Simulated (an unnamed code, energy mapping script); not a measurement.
# Spin model of LaCo2P2 from collinear orders, part 2 of 2

How strongly do the moments of LaCo2P2 couple under LDA? The plan is to run several orders and fit a Heisenberg model.

LDA; plane waves, collinear spin, no spin–orbit coupling.

So far. Step 5 (Order 4: compensated +−−+, cell B of 10 atoms): The run ends ferromagnetic, not as typed: a moment turned or collapsed in the SCF or in the program's search for a lower state. Step 6 (Run 5 (compensated +−+−; cell B, 10 atoms)): The run ends ferromagnetic, not as typed: a moment turned or collapsed in the SCF or in the program's search for a lower state.

**7. Parallel start in cell C (10 atoms)**

A new cell needs its own zero of energy.

This run holds the same structure in another cell (a 5.375 → 3.800 Å, b 5.375 → 6.128 Å, c 6.128 → 7.601 Å, α 90.0 → 108.1°, β 116.0 → 90.0°, γ 90.0 → 108.1°).

Input file input.yaml:

```yaml
crystal:
  lattice:
    - [3.800378647, -1.0e-09, 0.0]
    - [-1.900189323, 1.900189323, 5.507050033]
    - [0.0, -7.600757292, 0.0]
  atoms:
    - { symbol: La, position: [0.0, 0.0, 0.5] }
    - { symbol: La, position: [0.0, 0.0, 0.0] }
    - { symbol: Co, position: [0.25, 0.5, 0.375], spin: 2.0 }
    - { symbol: Co, position: [0.25, 0.5, 0.875], spin: 2.0 }
    - { symbol: Co, position: [0.75, 0.5, 0.625], spin: 2.0 }
    - { symbol: Co, position: [0.75, 0.5, 0.125], spin: 2.0 }
    - { symbol: P, position: [0.35034909, 0.70069818, 0.675174545] }
    - { symbol: P, position: [0.35034909, 0.70069818, 0.175174545] }
    - { symbol: P, position: [0.64965091, 0.29930182, 0.824825455] }
    - { symbol: P, position: [0.64965091, 0.29930182, 0.324825455] }
magnetization:
  spin_polarized: true
kpoints:
  mp_grid: { grid: [8, 8, 4] }
hamiltonian:
  xc: lda
scf:
  occupations: { method: fermi_dirac, width: 0.1 }
output:
  eigenvalues: true
```

The run is started by

```sh
$ dft run input.yaml --threads 4 --pin off --max-ram 8192MiB --backend cpu --events-out ev --progress --plain --runs-dir out
```

Numbers of over 12 decimals in the logs are rounded to 6 here.

Output:

```text
[...]
Crystal: 10 atoms, lattice volume = 159.075 Å³
Basis set: ecut = 420 eV, 3135 PW (Γ)
Bands: 71, of which v1, the nominal top of the filled ones, is band 55 counted from 1 (54 counted from 0)
Symmetry: 8 space group operations
[...]
k-points: 78 of 256
[...]
Starting moments: Σ|m| = 8 μB on 4 of 10 sites
[...]
k-point 0 ↑: bands = [... 51 lower, 13.0044, 13.3552, 13.4986, 14.1555, 14.2884, 14.5445, 15.1461, 15.5557, ... 12 higher]
  k-point 1 ↑: bands = [... 51 lower, 12.9038, 13.4757, 13.6575, 13.7212, 14.2000, 14.9289, 15.3000, 15.3631, ... 12 higher]
  k-point 2 ↑: bands = [... 51 lower, 12.7476, 13.5222, 13.5222, 14.0038, 14.0038, 14.9662, 14.9662, 15.5398, ... 12 higher]
  k-point 77 ↓: bands = [... 51 lower, 12.8921, 13.5269, 13.5269, 14.0298, 14.0298, 14.5763, 14.5763, 14.6634, ... 12 higher]
[key lines of the parts left out:]
SCF converged after 13 iterations
Magnetization: 1.3682 μB (55.6841 up, 54.3159 down)
Free energy (F): -35318.333323 eV
Fermi energy:    14.094189 eV
```

It took 48 s on 4 threads of Arm Neoverse V2, shared host; peak memory 1.4 GiB; 3.1 min of CPU time.

The run ends ferromagnetic. For each magnetic atom its energy differs from the parallel run of the first cell by 0.00 meV, an error that one common reference would have brought in.

**8. Compensated +−+− start in cell C (10 atoms)**

Reversing part of the moments probes the couplings between the two sets.

Changes to input.yaml since step 7:

```diff
@@ -9,5 +9,5 @@
     - { symbol: Co, position: [0.25, 0.5, 0.375], spin: 2.0 }
-    - { symbol: Co, position: [0.25, 0.5, 0.875], spin: 2.0 }
+    - { symbol: Co, position: [0.25, 0.5, 0.875], spin: -2.0 }
     - { symbol: Co, position: [0.75, 0.5, 0.625], spin: 2.0 }
-    - { symbol: Co, position: [0.75, 0.5, 0.125], spin: 2.0 }
+    - { symbol: Co, position: [0.75, 0.5, 0.125], spin: -2.0 }
     - { symbol: P, position: [0.35034909, 0.70069818, 0.675174545] }
```

Output:

```text
[...]
Crystal: 10 atoms, lattice volume = 159.075 Å³
Basis set: ecut = 420 eV, 3135 PW (Γ)
Bands: 71, of which v1, the nominal top of the filled ones, is band 55 counted from 1 (54 counted from 0)
Symmetry: 4 space group operations
[...]
k-points: 78 of 256
[...]
Starting moments: Σ|m| = 8 μB on 4 of 10 sites
[...]
k-point 0 ↑: bands = [... 51 lower, 13.2160, 13.4149, 14.0260, 14.3345, 14.4322, 14.6598, 15.3170, 15.6233, ... 12 higher]
  k-point 1 ↑: bands = [... 51 lower, 13.1364, 13.5373, 13.8655, 14.1145, 14.4119, 15.1095, 15.4006, 15.4480, ... 12 higher]
  k-point 2 ↑: bands = [... 51 lower, 12.9790, 13.6283, 13.6283, 14.3507, 14.3507, 15.0835, 15.0835, 15.5801, ... 12 higher]
  k-point 77 ↓: bands = [... 51 lower, 12.6669, 13.3590, 13.3590, 13.8235, 13.8235, 14.2563, 14.2563, 14.4265, ... 12 higher]
[key lines of the parts left out:]
SCF converged after 2 iterations
Magnetization: -1.3684 μB (54.3158 up, 55.6842 down)
Free energy (F): -35318.333323 eV
Fermi energy:    14.094187 eV
```

Elapsed: 6.4 min, on 4 threads; peak memory 4.8 GiB.

The run ends ferromagnetic, not as typed: a moment turned or collapsed in the SCF or in the program's search for a lower state.

**9. Uncompensated +++− start in cell C (10 atoms)**

Reversing part of the moments probes the couplings between the two sets.

Changes to input.yaml since step 8:

```diff
@@ -9,3 +9,3 @@
     - { symbol: Co, position: [0.25, 0.5, 0.375], spin: 2.0 }
-    - { symbol: Co, position: [0.25, 0.5, 0.875], spin: -2.0 }
+    - { symbol: Co, position: [0.25, 0.5, 0.875], spin: 2.0 }
     - { symbol: Co, position: [0.75, 0.5, 0.625], spin: 2.0 }
```

Output:

```text
[...]
Crystal: 10 atoms, lattice volume = 159.075 Å³
Basis set: ecut = 420 eV, 3135 PW (Γ)
Bands: 71, of which v1, the nominal top of the filled ones, is band 55 counted from 1 (54 counted from 0)
Symmetry: 2 space group operations
[...]
k-points: 78 of 256 (time reversal used)
[...]
Starting moments: Σ|m| = 8 μB on 4 of 10 sites
[...]
k-point 0 ↑: bands = [... 51 lower, 13.0044, 13.3552, 13.4986, 14.1555, 14.2884, 14.5445, 15.1461, 15.5557, ... 12 higher]
  k-point 1 ↑: bands = [... 51 lower, 12.9038, 13.4757, 13.6575, 13.7212, 14.2000, 14.9289, 15.3000, 15.3631, ... 12 higher]
  k-point 2 ↑: bands = [... 51 lower, 12.7476, 13.5222, 13.5222, 14.0038, 14.0038, 14.9662, 14.9662, 15.5398, ... 12 higher]
  k-point 77 ↓: bands = [... 51 lower, 12.8921, 13.5269, 13.5269, 14.0298, 14.0298, 14.5763, 14.5763, 14.6634, ... 12 higher]
[key lines of the parts left out:]
SCF converged after 19 iterations
Magnetization: 1.3682 μB (55.6841 up, 54.3159 down)
Free energy (F): -35318.333323 eV
Fermi energy:    14.094185 eV
```

Run time: 2.2 min. Hardware: 4 threads; peak memory 1.4 GiB.

The run ends ferromagnetic, not as typed: a moment turned or collapsed in the SCF or in the program's search for a lower state.

**10. The fit**

Each energy difference is a sum of couplings weighted by the pairs that the order reverses. A few near shells are fitted to the differences by least squares. Energies are those extrapolated to zero occupation width, not the free energies F.

Energies from the parallel order of the same cell:

| order | atoms | energy (meV a magnetic atom) | moments (μB) | moments kept as typed |
| --- | --- | --- | --- | --- |
| parallel in cell A | 5 | 0.00 | 0.32 | yes |
| compensated +− in cell A (typed; ended ferromagnetic) | 5 | 0.00 | 0.32 | no |
| parallel in cell B | 10 | 0.00 | 0.34 | yes |
| compensated +−−+ in cell B (typed; ended ferromagnetic) | 10 | 0.00 | 0.34 | no |
| compensated +−+− in cell B (typed; ended ferromagnetic) | 10 | 0.00 | 0.34 | no |
| parallel in cell C | 10 | 0.00 | 0.32 | yes |
| compensated +−+− in cell C (typed; ended ferromagnetic) | 10 | 0.00 | 0.32 | no |
| uncompensated +++− in cell C (typed; ended ferromagnetic) | 10 | 0.00 | 0.32 | no |

No pair of orders in one cell converged with its signs kept, so no coupling can be fitted.

**11. Outcome**

- couplings: not obtained

No pair of a parallel and an opposed order came out as typed: 0 of 8 runs did not finish, and those that did end ferromagnetic. That shows what these starts end on, not which order is the ground state.

1 further run of the session is left out of this account and of its counts and ranges: runs hit by known faults of a program or its files, repeats, responses too ill-conditioned to give a U, cells squeezed past sense, harmless faults, or fits whose shells could not be counted again from the structure.

[Logs and program files are shortened in this print: banners, set-up blocks, solver, clock and traceback lines can be left out without a mark of their own.]

[Logs are printed without paths, hosts, clocks, repeated set-up lines and the standing remarks that a program may print on its own settings, such as how far it seeks lower states.]

[Hosts, paths, dates, database ids (printed as entryN), source tags and the programs' standing remarks are cut or masked in the printed files.]

[Where a cell is said to come from a database of computed structures, the database is the Materials Project.]
